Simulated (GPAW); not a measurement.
## Bands by layer and vacuum level of the (110) face of bcc Li (6-atom slab)

How far below the vacuum do the levels of the (110) face of bcc Li (6-atom slab) lie, and where along the normal do they sit?

Calculated with GPAW 26.7.0; DFT, PBEsol, PAW datasets of GPAW, plane waves, scalar-relativistic.

## Step 1: Starting point

The cell holds 6 atoms: 6 Li. Cell: a = 3.039 Å, b = 4.963 Å, c = 25.407 Å, α = 90.0°, β = 90.0°, γ = 144.7°. It derives from Li. How the cell was made: stoichiometric; both faces alike. Regions: L1, 1 atom (1 Li); L2, 1 atom (1 Li); L3, 1 atom (1 Li); mid, 1 atom (1 Li); rest, 2 atoms (2 Li). Vacuum lies along c.

As a file:

```xyz
6
Lattice="3.0391 0.0000 0.0000 -4.0522 2.8653 0.0000 0.0000 0.0000 25.4072" Properties=species:S:1:pos:R:3
Li   -1.0130    2.8653   18.9072
Li    1.0130    1.4327   16.4258
Li   -1.0130    2.8653   13.9443
Li    1.0130    1.4327   11.4629
Li   -1.0130    2.8653    8.9814
Li    1.0130    1.4327    6.5000
```

## Step 2: Relaxing the atoms

Levels and vacuum steps follow bond lengths, so the atoms are relaxed first. 2 atoms are held to stand for the bulk.

Input file run.py:

```python
import json
import numpy as np
from ase import Atoms
from ase.parallel import paropen
from gpaw import GPAW, PW, FermiDirac, Mixer, MixerDif, setup_paths
from ase.constraints import FixAtoms
from ase.optimize import BFGS

setup_paths.insert(0, '.')
atoms = Atoms(['Li', 'Li', 'Li', 'Li', 'Li', 'Li'],
              cell=[[3.039143, 0.0, 0.0], [-4.052191, 2.865331, 0.0], [0.0, 0.0, 25.407249]],
              scaled_positions=[[1.0, 1.0, 0.744168], [1.0, 0.5, 0.646501], [1.0, 1.0, 0.548834], [1.0, 0.5, 0.451166], [1.0, 1.0, 0.353499], [1.0, 0.5, 0.255832]],
              pbc=(True, True, True))
params = dict(mode=PW(500),
              xc='PBEsol',
              kpts={'size': (16, 16, 1), 'gamma': True},
              occupations=FermiDirac(0.05),
              nbands=-8,
              maxiter=200,
              txt='gs.txt',
              mixer=Mixer(0.05, 8, 80))
atoms.set_constraint(FixAtoms([2, 3]))
atoms.calc = calc = GPAW(**params)
opt = BFGS(atoms, trajectory='relax.traj', logfile='relax.log')
done = opt.run(fmax=0.03, steps=45)
atoms.get_potential_energy()
ef = calc.get_fermi_level()
nk, ns = len(calc.get_ibz_k_points()), calc.get_number_of_spins()
out = dict(free=atoms.get_potential_energy(force_consistent=True), ef=ef, nel=calc.get_number_of_electrons(), cell=atoms.cell[:], frac=atoms.get_scaled_positions(wrap=False),
           eig=[[calc.get_eigenvalues(k, s) for k in range(nk)] for s in range(ns)], forces=atoms.get_forces(apply_constraint=False), done=bool(done))
out['v'] = calc.get_electrostatic_potential().mean(axis=(0, 1))
with paropen('out.json', 'w') as f:
    json.dump(out, f, default=lambda a: a.tolist())
```

The run is started by

```
gpaw-setup -f PBEsol Li > setup.log
OMP_NUM_THREADS=1 mpirun -n 4 gpaw python run.py > run.log
```

Output:

```text
__  _  _
 | _ |_)|_||  |
 |__||  | ||/\| - 26.7.0

units:  Angstrom and eV
cores:  4
OpenMP: True

Versions:

Paths:

Git-hashes:

OMP_NUM_THREADS: 1

Environment variables:
  GPAW_CPUPY:          False
  GPAW_DEBUG:          False
  GPAW_MPI_BACKEND:    cgpaw
  GPAW_MPI_OPTIONS:    None
  GPAW_NO_C_EXTENSION: False
  GPAW_NO_GPU_MPI:     False
  GPAW_TRACE:          False
  GPAW_USE_GPUS:       False

Input parameters:
  mode=PW(ecut=500.0),
  kpts=MonkhorstPack(size=(16, 16, 1), gamma=True),
  maxiter=200,
  mixer=Pulay(name='pulay', nmaxold=8, beta=0.05, weight=80, sigma=0.015, g_ss=None),
  nbands=-8,
  occupations=Occupations(name='fermi-dirac', width=0.05, fixmagmom=False),
  xc=XC(name='PBEsol')

Diagonalizing LCAO Hamiltonian
Converting LCAO to pw mode

        Li

            Li

        Li

            Li

        Li

            Li

Atoms  # Å, Bohr magnetons
|   | symbol |         x |        y |         z |    initial magnetic moments |
|---|--------|-----------|----------|-----------|-----------------------------|
| 0 |     Li | -1.013048 | 2.865331 | 18.907262 | ( 0.0000,  0.0000,  0.0000) |
| 1 |     Li |  1.013048 | 1.432665 | 16.425812 | ( 0.0000,  0.0000,  0.0000) |
| 2 |     Li | -1.013048 | 2.865331 | 13.944362 | ( 0.0000,  0.0000,  0.0000) |
| 3 |     Li |  1.013048 | 1.432665 | 11.462887 | ( 0.0000,  0.0000,  0.0000) |
| 4 |     Li | -1.013048 | 2.865331 |  8.981437 | ( 0.0000,  0.0000,  0.0000) |
| 5 |     Li |  1.013048 | 1.432665 |  6.499987 | ( 0.0000,  0.0000,  0.0000) |

Unit cell  # Å
| periodic |         x |        y |         z |   lengths |     angles |
|----------|-----------|----------|-----------|-----------|------------|
|      yes |  3.039143 | 0.000000 |  0.000000 |  3.039143 |  90.000000 |
|      yes | -4.052191 | 2.865331 |  0.000000 |  4.962900 |  90.000000 |
|      yes |  0.000000 | 0.000000 | 25.407249 | 25.407249 | 144.735617 |

Number of symmetries: 2
Symmetry operations  # r_c * U_cc + t_c -> r_c
|   | kind |            matrix            |
|---|------|------------------------------|
| 0 |  E   |  1, 0, 0,  0, 1, 0,  0, 0, 1 |
| 1 |  C2  | -1, 0, 0,  0,-1, 0,  0, 0, 1 |

BZ-sampling:
  Number of BZ points: 256
  Number of IBZ points: 130

  Monkhorst-Pack size: [16, 16, 1]
  Monkhorst-Pack shift: [0.03125, 0.03125, 0.0]

K-points  # in reciprocal-cell coordinates
|     |                                coordinates |     weight |
|-----|--------------------------------------------|------------|
|   0 | (  0.00000000,   0.00000000,   0.00000000) | 0.00390625 |
|   1 | (  0.00000000,   0.06250000,   0.00000000) | 0.00781250 |
|   2 | (  0.00000000,   0.12500000,   0.00000000) | 0.00781250 |
|   3 | (  0.00000000,   0.18750000,   0.00000000) | 0.00781250 |
|   4 | (  0.00000000,   0.25000000,   0.00000000) | 0.00781250 |
|   5 | (  0.00000000,   0.31250000,   0.00000000) | 0.00781250 |
|   6 | (  0.00000000,   0.37500000,   0.00000000) | 0.00781250 |
|   7 | (  0.00000000,   0.43750000,   0.00000000) | 0.00781250 |
|   8 | (  0.00000000,   0.50000000,   0.00000000) | 0.00390625 |
|   9 | (  0.06250000,  -0.43750000,   0.00000000) | 0.00781250 |
| ... |                                            |            |
| 129 | (  0.50000000,   0.50000000,   0.00000000) | 0.00390625 |

Plane wave coefficients: 5687
Cutoff: 500.0 eV

Spin-components: 1 (collinear spins)
Bands:           11
Projectors:      30
Spin-degeneracy: 2
Datatype:        complex128

  Storage: CPU
  Wave functions: 129_477_920 bytes (32_369_480 per core)
  Projectors: 235_414_400 bytes (58_853_600 per core)

Parallelization:
  kpt:    4
  domain: 1
  band:   1

Density:
  Valence electrons: 6.0
  Components: 1
  Grid points: [ 16  27 135]
  Charge: 0.0  # |e|

Potential:
  Grid points: [ 16  27 135]

species:
  Li:
    name:    Lithium
    Z:       3.0
    valence: 1
    core:    2
    charge:  0.0  # [|e|]
    compensation charges:
      type: gauss
      rc: 0.33  # [Å]
      lmax: 2
    cutoffs:
      filter: 1.91  # [Å]
      core: 2.55  # [Å]
    projectors
    | kind |    occ | energy [eV] | rcut [Å] |
    |------|--------|-------------|----------|
    |   2s |  1.000 |      -2.822 |    1.058 |
    |   2p |  0.000 |      -1.056 |    1.058 |
    |    s |        |      24.389 |    1.058 |
    |    p |        |      26.155 |    1.058 |
    |    d |        |       0.000 |    1.058 |

    Using partial waves for Li as LCAO basis

Reference energy: -1206.215239  # eV

eigensolver:
  PPCG
  Converge bands: occupied
  niter=2

density mixing:
  Pulay-Mixer
  Linear mixing parameters: 0.05
  Old densities: 8
  Fourier metric: weight=80, sigma=0.015

occupation numbers:
  Fermi-Dirac:
    width: 0.0500  # eV

poisson solver:
  ecut: 4000.0  # eV

xc functional:
  name: PBEsol with 2 nearest neighbor stencil

Initialization done in: 2.127 s

convergence criteria:
- Maximum [total energy] change in last 3 cyles: 0.0005 eV / valence electron
- Maximum integral of absolute [dens]ity change: 0.0001 electrons / valence electron
- Maximum integral of absolute [eigenst]ate change: 4e-08 eV^2 / valence electron
maximum number of iterations: 200

SCF iterations
|iter     |     time |      energy | eigst |  dens |
|---------|----------|-------------|-------|-------|
|iter:   1|       0s |  -11.616049 | -0.16 |       |
|iter:   2|       2s |  -11.350714 | -1.40 | -0.69 |
|iter:   3|       4s |  -11.302530 | -2.80 | -0.85 |
|iter:   4|       6s |  -11.227083 | -3.12 | -0.93 |
|iter:   5|       8s |  -11.241348 | -3.19 | -1.14 |
|iter:   6|      10s |  -11.214279 | -3.15 | -1.12 |
|iter:   7|      13s |  -11.220068 | -4.28 | -1.53 |
|iter:   8|      15s |  -11.220598 | -3.76 | -1.40 |
|iter:   9|      17s |  -11.218916c| -3.23 | -1.52 |
|iter:  10|      19s |  -11.217705c| -4.93 | -1.90 |
|iter:  11|      21s |  -11.218099c| -4.78 | -2.20 |
|iter:  12|      23s |  -11.217869c| -4.93 | -2.21 |
|iter:  13|      25s |  -11.217867c| -6.33 | -3.32 |
|iter:  14|      27s |  -11.217864c| -7.50c| -3.43 |
|iter:  15|      29s |  -11.217864c| -7.04 | -3.48 |
|iter:  16|      31s |  -11.217865c| -8.23c| -3.80 |
|iter:  17|      32s |  -11.217865c| -8.55c| -4.25c|

Converged in 17 steps
SCF loop duration: 34.042 s (2.002 s/step)
Energy contributions relative to reference atoms: (reference = -1206.215239)

Energy contributions:
  Kinetic:           9.666882
  Coulomb:          -8.698516
  Zero:              0.000202
  External:          0.000000
  Xc:              -12.173659
  Entropy:          -0.025549
  Spinorbit:         0.000000
  ----------------------------
[...]
|iter:  14|     221s |  -11.237841c| -8.62c| -3.56 |
|iter:  15|     223s |  -11.237842c| -8.09c| -3.60 |
|iter:  16|     224s |  -11.237842c| -8.99c| -4.29c|

Converged in 16 steps
SCF loop duration: 30.057 s (1.879 s/step)
Energy contributions relative to reference atoms: (reference = -1206.215239)

Energy contributions:
  Kinetic:          10.754953
  Coulomb:          -9.423471
  Zero:              0.000074
  External:          0.000000
  Xc:              -12.557376
  Entropy:          -0.024044
  Spinorbit:         0.000000
  ----------------------------
  Free energy:     -11.249864
  Extrapolated:    -11.237842

dipole moment: (-3.495048, -4.942833, -0.000547)  # |e|*Ang

Fermi level: -1.107
Eigenvalues  # (at kpt = [0.000, 0.000, 0.000])
| band index |      eig [eV] | occ [0-2] |
|------------|---------------|-----------|
[...]
No gap
No difference between direct/indirect transitions

Forces  # eV/Ang
|       x |       y |        z |
|---------|---------|----------|
[...]
Force computation time: 0.277  # s

[...]
Li

            Li

Atoms  # Å, Bohr magnetons
|   | symbol |         x |        y |         z |    initial magnetic moments |
|---|--------|-----------|----------|-----------|-----------------------------|
[...]
| 4 |     Li | -1.013048 | 2.865331 |  9.018740 | ( 0.0000,  0.0000,  0.0000) |
| 5 |     Li |  1.013048 | 1.432665 |  6.760901 | ( 0.0000,  0.0000,  0.0000) |

Unit cell  # Å
| periodic |         x |        y |         z |   lengths |     angles |
|----------|-----------|----------|-----------|-----------|------------|
|      yes |  3.039143 | 0.000000 |  0.000000 |  3.039143 |  90.000000 |
|      yes | -4.052191 | 2.865331 |  0.000000 |  4.962900 |  90.000000 |
|      yes |  0.000000 | 0.000000 | 25.407249 | 25.407249 | 144.735617 |

Initialization done in: 0.474 s

convergence criteria:
- Maximum [total energy] change in last 3 cyles: 0.0005 eV / valence electron
- Maximum integral of absolute [dens]ity change: 0.0001 electrons / valence electron
- Maximum integral of absolute [eigenst]ate change: 4e-08 eV^2 / valence electron
maximum number of iterations: 200

SCF iterations
|iter     |     time |      energy | eigst |  dens |
|---------|----------|-------------|-------|-------|
|iter:   1|     227s |  -17.576641 | -1.05 |       |
|iter:   2|     229s |  -11.479174 | -1.06 | -0.04 |
|iter:   3|     231s |  -11.254075 | -2.89 | -0.73 |
|iter:   4|     233s |  -11.242760 | -3.95 | -1.28 |
|iter:   5|     235s |  -11.239683 | -4.15 | -1.52 |
|iter:   6|     237s |  -11.239729 | -4.91 | -1.84 |
[...]
|iter:  10|     245s |  -11.242234c| -6.68 | -2.82 |
|iter:  11|     247s |  -11.242159c| -6.51 | -2.59 |
|iter:  12|     249s |  -11.242154c| -7.82c| -3.16 |
|iter:  13|     251s |  -11.242159c| -7.69c| -3.22 |
|iter:  14|     252s |  -11.242159c| -8.71c| -4.06c|

Converged in 14 steps
SCF loop duration: 27.025 s (1.930 s/step)
Energy contributions relative to reference atoms: (reference = -1206.215239)

Energy contributions:
  Kinetic:          11.106992
  Coulomb:          -9.659654
  Zero:              0.000074
  External:          0.000000
  Xc:              -12.677833
  Entropy:          -0.023477
  Spinorbit:         0.000000
  ----------------------------
  Free energy:     -11.253897
  Extrapolated:    -11.242159

dipole moment: (-3.494720, -4.942222, 0.000348)  # |e|*Ang

Fermi level: -1.112
Eigenvalues  # (at kpt = [0.000, 0.000, 0.000])
| band index |      eig [eV] | occ [0-2] |
|------------|---------------|-----------|
[...]
No gap
No difference between direct/indirect transitions

Forces  # eV/Ang
|       x |       y |        z |
|---------|---------|----------|
[...]
| 0.00000 | 0.00000 |  0.06540 |  # Li   4
| 0.00000 | 0.00000 | -0.03261 |  # Li   5

Force computation time: 0.278  # s

        Li

            Li

        Li

            Li

        Li

            Li

Atoms  # Å, Bohr magnetons
|   | symbol |         x |        y |         z |    initial magnetic moments |
|---|--------|-----------|----------|-----------|-----------------------------|
| 0 |     Li | -1.013048 | 2.865331 | 18.613909 | ( 0.0000,  0.0000,  0.0000) |
| 1 |     Li |  1.013048 | 1.432665 | 16.341889 | ( 0.0000,  0.0000,  0.0000) |
| 2 |     Li | -1.013048 | 2.865331 | 13.944362 | ( 0.0000,  0.0000,  0.0000) |
| 3 |     Li |  1.013048 | 1.432665 | 11.462887 | ( 0.0000,  0.0000,  0.0000) |
| 4 |     Li | -1.013048 | 2.865331 |  9.065129 | ( 0.0000,  0.0000,  0.0000) |
| 5 |     Li |  1.013048 | 1.432665 |  6.793680 | ( 0.0000,  0.0000,  0.0000) |

Unit cell  # Å
| periodic |         x |        y |         z |   lengths |     angles |
|----------|-----------|----------|-----------|-----------|------------|
|      yes |  3.039143 | 0.000000 |  0.000000 |  3.039143 |  90.000000 |
|      yes | -4.052191 | 2.865331 |  0.000000 |  4.962900 |  90.000000 |
|      yes |  0.000000 | 0.000000 | 25.407249 | 25.407249 | 144.735617 |

Initialization done in: 0.474 s

convergence criteria:
- Maximum [total energy] change in last 3 cyles: 0.0005 eV / valence electron
- Maximum integral of absolute [dens]ity change: 0.0001 electrons / valence electron
- Maximum integral of absolute [eigenst]ate change: 4e-08 eV^2 / valence electron
maximum number of iterations: 200

SCF iterations
|iter     |     time |      energy | eigst |  dens |
|---------|----------|-------------|-------|-------|
|iter:   1|     254s |  -14.520852 | -1.51 |       |
|iter:   2|     256s |  -11.335384 | -1.58 | -0.18 |
|iter:   3|     259s |  -11.246534 | -3.30 | -0.96 |
|iter:   4|     261s |  -11.245208 | -4.63 | -1.73 |
|iter:   5|     263s |  -11.244859c| -5.63 | -1.89 |
|iter:   6|     265s |  -11.244916c| -4.74 | -1.99 |
|iter:   7|     267s |  -11.244702c| -5.22 | -2.12 |
|iter:   8|     269s |  -11.245097c| -5.63 | -2.43 |
|iter:   9|     271s |  -11.244706c| -5.78 | -2.12 |
|iter:  10|     273s |  -11.244723c| -7.38 | -3.10 |
|iter:  11|     275s |  -11.244701c| -7.51c| -3.09 |
|iter:  12|     277s |  -11.244699c| -7.61c| -3.44 |
|iter:  13|     278s |  -11.244700c| -7.86c| -3.97 |
|iter:  14|     279s |  -11.244700c| -8.92c| -4.06c|

Converged in 14 steps
SCF loop duration: 26.061 s (1.861 s/step)
Energy contributions relative to reference atoms: (reference = -1206.215239)

Energy contributions:
  Kinetic:          11.253515
  Coulomb:          -9.758836
  Zero:              0.000076
  External:          0.000000
  Xc:              -12.727827
  Entropy:          -0.023257
  Spinorbit:         0.000000
  ----------------------------
  Free energy:     -11.256329
  Extrapolated:    -11.244700

dipole moment: (-3.494557, -4.942075, -0.000149)  # |e|*Ang

Fermi level: -1.117
Eigenvalues  # (at kpt = [0.000, 0.000, 0.000])
| band index |      eig [eV] | occ [0-2] |
|------------|---------------|-----------|
[...]
|          3 |        -2.944 |     2.000 |
|          4 |        -2.038 |     2.000 |
|          5 |        -1.119 |     1.019 |
|          6 |        -0.664 |     0.000 |
|          7 |         1.705 |     0.000 |
|          8 |         2.036 |     0.000 |
|          9 |         3.320 |     0.000 |
|         10 |         3.411 |     0.000 |

No gap
No difference between direct/indirect transitions

Forces  # eV/Ang
|       x |       y |        z |
|---------|---------|----------|
| 0.00000 | 0.00000 |  0.01982 |  # Li   0
| 0.00000 | 0.00000 | -0.02393 |  # Li   1
| 0.00000 | 0.00000 | -0.03608 |  # Li   2
| 0.00000 | 0.00000 |  0.03590 |  # Li   3
| 0.00000 | 0.00000 |  0.02467 |  # Li   4
| 0.00000 | 0.00000 | -0.02048 |  # Li   5

Force computation time: 0.277  # s

timing:  # [seconds]
  Total:  283.131  # ━━━━━━━━━━━━━━━━━━━━━━━━━━━━━━━━━━━━━━━━━━━━━━━━━━━━━━━━
  Init:     1.858  # ╸
  SCF:    273.702  # ━━━━━━━━━━━━━━━━━━━━━━━━━━━━━━━━━━━━━━━━━━━━━━━━━━━━━━
  Forces:   2.781  # ╸
  Move:     4.287  # ━

Max RSS: 309.926  # MiB
```

Run time: 4.7 min. Hardware: 4 MPI ranks of Intel Xeon 6975P-C (Granite Rapids), shared host.

Relaxation path:

```
step  energy less that of the first step (eV)  largest force (eV/Å)
   1                                   0.0000                0.1125
   2                                  -0.0005                0.1113
   3                                  -0.0130                0.0879
   4                                  -0.0142                0.0455
   5                                  -0.0143                0.0486
   6                                  -0.0152                0.0630
   7                                  -0.0165                0.0737
   8                                  -0.0200                0.0820
   9                                  -0.0243                0.0654
  10                                  -0.0268                0.0247
```

The atoms that moved most (Å):

```
atom     dx     dy      dz  length
 Li6  0.000  0.000   0.294   0.294
 Li1  0.000  0.000  -0.293   0.293
 Li2  0.000  0.000  -0.084   0.084
 Li5  0.000  0.000   0.084   0.084
```

Final coordinates:

```
Li
1.0
     3.03914    0.00000    0.00000
    -4.05219    2.86533    0.00000
     0.00000    0.00000   25.40725
Li
6
Cartesian
  -1.0130 2.8653 18.6139
  1.0130 1.4327 16.3419
  -1.0130 2.8653 13.9444
  1.0130 1.4327 11.4629
  -1.0130 2.8653 9.0651
  1.0130 1.4327 6.7937
```

Numbers from this step:

```
free energy               : -11.26 eV
Fermi energy              : -1.117 eV
work function, upper face : 3.166 eV
work function, lower face : 3.166 eV
```

The relaxation ends 4.5 meV an atom lower, with a reported largest force of 0.025 eV/Å.

(Part 1 of 3 ends here.)

[Logs are printed without paths, hosts, clocks, repeated set-up lines and the standing remarks that a program may print on its own settings, such as how far it seeks lower states.]

[Hosts, paths, dates, database ids (printed as entryN), source tags and the programs' standing remarks are cut or masked in the printed files.]

[Maps of the electrostatic potential energy from the unnamed code leave out the sawtooth potential of an applied field or a dipole correction, so their vacuum need not be flat; work functions include it.]
